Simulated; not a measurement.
**BN: what the settings do to the optical spectrum**

Settings are changed, step by step, from a base run on BN. The cell comes from an older database entry, whose edges can differ from later determinations, mostly by under a per cent.

Program: an electronic-structure code. Level of theory: DFT, PBE, plane-wave PAW, default files, scalar-relativistic, independent-particle optical response without local fields. Results are calculated unless marked as measured.

Report form: the programs' logs are mostly left out.

The database entry behind the starting cell differs from later determinations by our own check (about 0.3 % short, minor phase), so it need not match the best structure at ambient conditions.

## (1) The starting structure

It takes space group P6_3/mmc (No. 194, hexagonal). The conventional cell has a = 2.498 Å, b = 2.498 Å, c = 6.636 Å, α = 90.00°, β = 90.00°, γ = 120.00°. N has 3 B at 1.44 Å nearest. Nearest to B lie 3 N at 1.44 Å. Farther neighbours and most contacts between anions are not listed.

## (2) Spectrum

With the density converged, the vertical transitions are summed over the zone.

Contents of input.yaml:

```yaml
crystal:
  lattice:
    - [2.49824, 0.0, 0.0]
    - [-1.24912, 2.1635393048, 0.0]
    - [0.0, 0.0, 6.6357]
  atoms:
    - { symbol: "N", position: [0.6666666667, 0.3333333333, 0.25] }
    - { symbol: "N", position: [0.3333333333, 0.6666666667, 0.75] }
    - { symbol: B, position: [0.6666666667, 0.3333333333, 0.75] }
    - { symbol: B, position: [0.3333333333, 0.6666666667, 0.25] }
kpoints:
  mp_grid: { grid: [11, 11, 4] }
scf:
  occupations: { method: fixed }
hamiltonian:
  xc: pbe
  pseudopotentials: { kind: paw }
output:
  optics:
    e_range: [0, 14]
    de: 0.05
    sigma: 0.1
    nscf_kmesh: { grid: [12, 12, 4] }
    bands: { spectra_wanted_up_to: 14 }
```

On the command line:

```console
$ dft run input.yaml --threads 4 --pin off --max-ram 8192MiB --backend cpu --events-out ev --progress --plain --runs-dir out
```

Wall time 24 s (4 threads of Intel Xeon at 2.50GHz (Skylake/Cascade Lake), shared host); peak memory 0.58 GiB.

This step gave:

```
electronic dielectric constant ε∞, mean over x, y and z (by symmetry where fewer were run) : 4.231
absorption onset, first axis (α over 10⁴ cm⁻¹, or the direct gap if that lies higher)      : 4.664 eV
main peak of Im epsilon, first axis                                                        : 5.706 eV
centre of weight of the strongest loss peak in the window                                  : 8.004 eV
least direct gap on the mesh                                                               : 4.664 eV
bands summed                                                                               : 21
spectra valid up to                                                                        : 20.31 eV
program's estimate of the k-sum error in Im epsilon                                        : 0.09 %
electrons in the f-sum                                                                     : 12.03
```

The Im ε has structure finer than the step of the table below, so its rows give means over 0.5 eV, whole bins alone (the curve runs from 0 to 14 eV). Peaks (eV: height): E ∥ x or y 5.70: 15.4; E ∥ z 4.85: 1.39, 9.95: 8.43, 13.65: 6.33.

The Im ε by photon energy; means over each step:

```
photon energy (eV)  E ∥ x or y  E ∥ z
               4.0           0      0
               4.5        1.04  0.256
               5.0        6.87   1.33
               5.5        11.2   1.08
               6.0        10.5  0.821
               6.5        4.86  0.612
               7.0        2.95  0.457
               7.5        2.00  0.366
               8.0        1.43  0.328
               8.5        1.07  0.324
               9.0       0.841  0.371
               9.5       0.688   2.72
              10.0       0.590   7.57
              10.5       0.540   5.53
              11.0       0.692   4.15
              11.5       0.713   3.64
              12.0       0.662   2.43
              12.5       0.799   1.53
              13.0        3.68   3.32
              13.5        7.74   5.84
```

## (3) Scissors of 0.4 eV

The gap is opened by hand; the transitions move up and the static response falls.

Edit input.yaml of step 2 so:

```diff
@@ -22,2 +22,3 @@
     sigma: 0.1
+    scissors: 0.4
     nscf_kmesh: { grid: [12, 12, 4] }
```

Elapsed: 23 s, on 4 threads; peak memory 0.59 GiB.

This step gave:

* electronic dielectric constant ε∞, mean over x, y and z (by symmetry where fewer were run): 4.083
* absorption onset, first axis (α over 10⁴ cm⁻¹, or the direct gap if that lies higher): 5.064 eV
* main peak of Im epsilon, first axis: 6.106 eV
* centre of weight of the strongest loss peak in the window: 8.429 eV
* least direct gap on the mesh: 5.064 eV
* spectra valid up to: 20.71 eV

The runs together, line E ∥ x or y. The Im ε, E ∥ x or y by photon energy; read off at these points:

```
photon energy (eV)  base run  scissors of 0.4 eV
              4.00         0                   0
              4.50    0.0380                   0
              5.00      6.89               0.878
              5.50      10.5                7.28
              5.70      15.4                8.23
              6.00      10.3                13.2
              6.10      8.94                15.4
              6.50      4.71                8.94
              7.00      2.92                4.23
              7.50      1.99                2.69
              8.00      1.43                1.85
              8.50      1.07                1.34
              9.00     0.838                1.02
              9.50     0.686               0.802
             10.00     0.591               0.662
             10.50     0.534               0.570
             11.00     0.719               0.534
             11.50     0.713               0.723
             12.00     0.654               0.692
             12.50     0.785               0.657
             13.00      3.67               0.846
             13.50      8.32                5.77
             14.00      8.91                7.89
```

ε∞ goes from 4.23 to 4.08, the least direct gap goes from 4.66 to 5.06 eV, the onset goes from 4.66 to 5.06 eV and the main peak goes from 5.71 to 6.11 eV, at about the same cost.

## (4) Scissors of 0.8 eV

Edit input.yaml of step 3 so:

```diff
@@ -22,3 +22,3 @@
     sigma: 0.1
-    scissors: 0.4
+    scissors: 0.8
     nscf_kmesh: { grid: [12, 12, 4] }
```

The job ended after 22 s (4 threads; peak memory 0.58 GiB; 84 s of CPU time).

This step gave:

```
electronic dielectric constant ε∞, mean over x, y and z (by symmetry where fewer were run) : 3.951
absorption onset, first axis (α over 10⁴ cm⁻¹, or the direct gap if that lies higher)      : 5.464 eV
main peak of Im epsilon, first axis                                                        : 6.506 eV
centre of weight of the strongest loss peak in the window                                  : 8.852 eV
least direct gap on the mesh                                                               : 5.464 eV
bands summed                                                                               : 20
spectra valid up to                                                                        : 19.59 eV
electrons in the f-sum                                                                     : 11.91
```

The runs together, line E ∥ x or y. The Im ε, E ∥ x or y by photon energy; read off at these points:

```
photon energy (eV)  base run  scissors of 0.8 eV
              4.00         0                   0
              4.50    0.0380                   0
              5.00      6.89                   0
              5.50      10.5                4.16
              5.70      15.4                6.38
              6.00      10.3                7.68
              6.50      4.71                15.4
              7.00      2.92                7.33
              7.50      1.99                3.83
              8.00      1.43                2.49
              8.50      1.07                1.73
              9.00     0.838                1.26
              9.50     0.686               0.965
             10.00     0.591               0.769
             10.50     0.534               0.641
             11.00     0.719               0.554
             11.50     0.713               0.547
             12.00     0.654               0.731
             12.50     0.785               0.677
             13.00      3.67               0.673
             13.50      8.32               0.919
             14.00      8.91                6.41
```

ε∞ goes from 4.23 to 3.95, the least direct gap goes from 4.66 to 5.46 eV, the onset goes from 4.66 to 5.46 eV and the main peak goes from 5.71 to 6.51 eV, at about the same cost.

## (5) Scissors of 1.2 eV

Edit input.yaml of step 4 so:

```diff
@@ -22,3 +22,3 @@
     sigma: 0.1
-    scissors: 0.8
+    scissors: 1.2
     nscf_kmesh: { grid: [12, 12, 4] }
```

Elapsed: 22 s, on 4 threads; peak memory 0.58 GiB; 83 s of CPU time.

Numbers from this step:

* electronic dielectric constant ε∞, mean over x, y and z (by symmetry where fewer were run): 3.831
* absorption onset, first axis (α over 10⁴ cm⁻¹, or the direct gap if that lies higher): 5.864 eV
* main peak of Im epsilon, first axis: 6.906 eV
* centre of weight of the strongest loss peak in the window: 9.273 eV
* least direct gap on the mesh: 5.864 eV
* spectra valid up to: 19.99 eV

The runs together, line E ∥ x or y. The Im ε, E ∥ x or y by photon energy; read off at these points:

```
photon energy (eV)  base run  scissors of 1.2 eV
              4.00         0                   0
              4.50    0.0380                   0
              5.00      6.89                   0
              5.50      10.5                   0
              5.70      15.4              0.0380
              6.00      10.3                6.21
              6.50      4.71                8.23
              6.90      3.18                15.4
              7.00      2.92                13.9
              7.50      1.99                6.15
              8.00      1.43                3.48
              8.50      1.07                2.30
              9.00     0.838                1.62
              9.50     0.686                1.19
             10.00     0.591               0.919
             10.50     0.534               0.739
             11.00     0.719               0.624
             11.50     0.713               0.545
             12.00     0.654               0.602
             12.50     0.785               0.746
             13.00      3.67               0.667
             13.50      8.32               0.701
             14.00      8.91               0.999
```

ε∞ goes from 4.23 to 3.83, the least direct gap goes from 4.66 to 5.86 eV, the onset goes from 4.66 to 5.86 eV and the main peak goes from 5.71 to 6.91 eV, at about the same cost.

## (6) Scissors of 1.6 eV

Edit input.yaml of step 5 so:

```diff
@@ -22,3 +22,3 @@
     sigma: 0.1
-    scissors: 1.2
+    scissors: 1.6
     nscf_kmesh: { grid: [12, 12, 4] }
```

Elapsed: 23 s, on 4 threads; peak memory 0.58 GiB; 87 s of CPU time.

This step gave:

* electronic dielectric constant ε∞, mean over x, y and z (by symmetry where fewer were run): 3.722
* absorption onset, first axis (α over 10⁴ cm⁻¹, or the direct gap if that lies higher): 6.264 eV
* main peak of Im epsilon, first axis: 7.306 eV
* centre of weight of the strongest loss peak in the window: 9.693 eV
* least direct gap on the mesh: 6.264 eV
* bands summed: 19
* spectra valid up to: 20.39 eV
* electrons in the f-sum: 11.70

The runs together, line E ∥ x or y. Im ε, E ∥ x or y against photon energy; read off at these points:

```
photon energy (eV)  base run  scissors of 1.6 eV
              4.00         0                   0
              4.50    0.0380                   0
              5.00      6.89                   0
              5.50      10.5                   0
              5.70      15.4                   0
              6.00      10.3              2.8e-4
              6.50      4.71                6.38
              7.00      2.92                9.06
              7.30      2.30                15.4
              7.50      1.99                11.7
              8.00      1.43                5.33
              8.50      1.07                3.18
              9.00     0.838                2.14
              9.50     0.686                1.52
             10.00     0.591                1.13
             10.50     0.534               0.877
             11.00     0.719               0.711
             11.50     0.713               0.609
             12.00     0.654               0.538
             12.50     0.785               0.689
             13.00      3.67               0.738
             13.50      8.32               0.658
             14.00      8.91               0.739
```

ε∞ goes from 4.23 to 3.72, the least direct gap goes from 4.66 to 6.26 eV, the onset goes from 4.66 to 6.26 eV and the main peak goes from 5.71 to 7.31 eV, at about the same cost.

## (7) Scissors of 2 eV

A scissors shift moves all empty bands up rigidly, as a cheap stand-in for the quasiparticle correction.

Edit input.yaml of step 6 so:

```diff
@@ -22,3 +22,3 @@
     sigma: 0.1
-    scissors: 1.6
+    scissors: 2.0
     nscf_kmesh: { grid: [12, 12, 4] }
```

It took 22 s on 4 threads; peak memory 0.57 GiB.

Numbers from this step:

- electronic dielectric constant ε∞, mean over x, y and z (by symmetry where fewer were run): 3.623
- absorption onset, first axis (α over 10⁴ cm⁻¹, or the direct gap if that lies higher): 6.664 eV
- main peak of Im epsilon, first axis: 7.706 eV
- centre of weight of the strongest loss peak in the window: 10.11 eV
- least direct gap on the mesh: 6.664 eV
- spectra valid up to: 20.79 eV

The runs together, line E ∥ x or y. The Im ε, E ∥ x or y by photon energy; read off at these points:

```
photon energy (eV)  base run  scissors of 2 eV
              4.00         0                 0
              4.50    0.0380                 0
              5.00      6.89                 0
              5.50      10.5                 0
              5.70      15.4                 0
              6.00      10.3                 0
              6.50      4.71            0.0380
              7.00      2.92              6.89
              7.50      1.99              10.5
              7.70      1.73              15.4
              8.00      1.43              10.3
              8.50      1.07              4.71
              9.00     0.838              2.92
              9.50     0.686              1.99
             10.00     0.591              1.43
             10.50     0.534              1.07
             11.00     0.719             0.838
             11.50     0.713             0.686
             12.00     0.654             0.591
             12.50     0.785             0.534
             13.00      3.67             0.719
             13.50      8.32             0.713
             14.00      8.91             0.654
```

ε∞ goes from 4.23 to 3.62, the least direct gap goes from 4.66 to 6.66 eV, the onset goes from 4.66 to 6.66 eV and the main peak goes from 5.71 to 7.71 eV, at about the same cost.

## (8) Runs side by side

Times are for 4 threads of Intel Xeon at 2.50GHz (Skylake/Cascade Lake), shared host. The series side by side:

```
no.                 run  electronic dielectric constant ε∞, mean over x, y and z (by symmetry where fewer were run)  absorption onset, first axis (α over 10⁴ cm⁻¹, or the direct gap if that lies higher) (eV)  main peak of Im epsilon, first axis (eV)  time  memory (GiB)
  1            spectrum                                                                                       4.231                                                                                       4.664                                     5.706  24 s          0.58
  2  scissors of 0.4 eV                                                                                       4.083                                                                                       5.064                                     6.106  23 s          0.59
  3  scissors of 0.8 eV                                                                                       3.951                                                                                       5.464                                     6.506  22 s          0.58
  4  scissors of 1.2 eV                                                                                       3.831                                                                                       5.864                                     6.906  22 s          0.58
  5  scissors of 1.6 eV                                                                                       3.722                                                                                       6.264                                     7.306  23 s          0.58
  6    scissors of 2 eV                                                                                       3.623                                                                                       6.664                                     7.706  22 s          0.57
```

## (9) What came out

```json
{
 "electronic dielectric constant ε∞, mean over x, y and z (by symmetry where fewer were run) (independent particles)": "4.23",
 "absorption onset, first axis (α over 10⁴ cm⁻¹, or the direct gap if that lies higher)": "4.66 eV",
 "main peak of Im epsilon, first axis": "5.71 eV",
 "centre of weight of the strongest loss peak in the window, first axis": "8.00 eV"
}
```

In words: ε∞ moves most in “scissors of 2 eV” (-14 %), “scissors of 1.6 eV” (-12 %) and “scissors of 1.2 eV” (-9 %). Lines 0.1 eV wide carry a tail of absorption under the direct gap, past the threshold already at 4.53 eV. Across the runs of step 8 the electronic dielectric constant ε∞, mean over x, y and z (by symmetry where fewer were run) runs from 3.62 (scissors of 2 eV) to 4.23 (spectrum). Excitons and phonon-assisted transitions are missing, and so are local fields; PBE gaps are as a rule too small, which pulls the onset down and ε∞ up. In the base run ε includes the program's bounded estimate of what the bands above those summed add.

[Logs are printed without paths, hosts, clocks, repeated set-up lines and the standing remarks that a program may print on its own settings, such as how far it seeks lower states.]

[Hosts, paths, dates, database ids (printed as entryN), source tags and the programs' standing remarks are cut or masked in the printed files.]
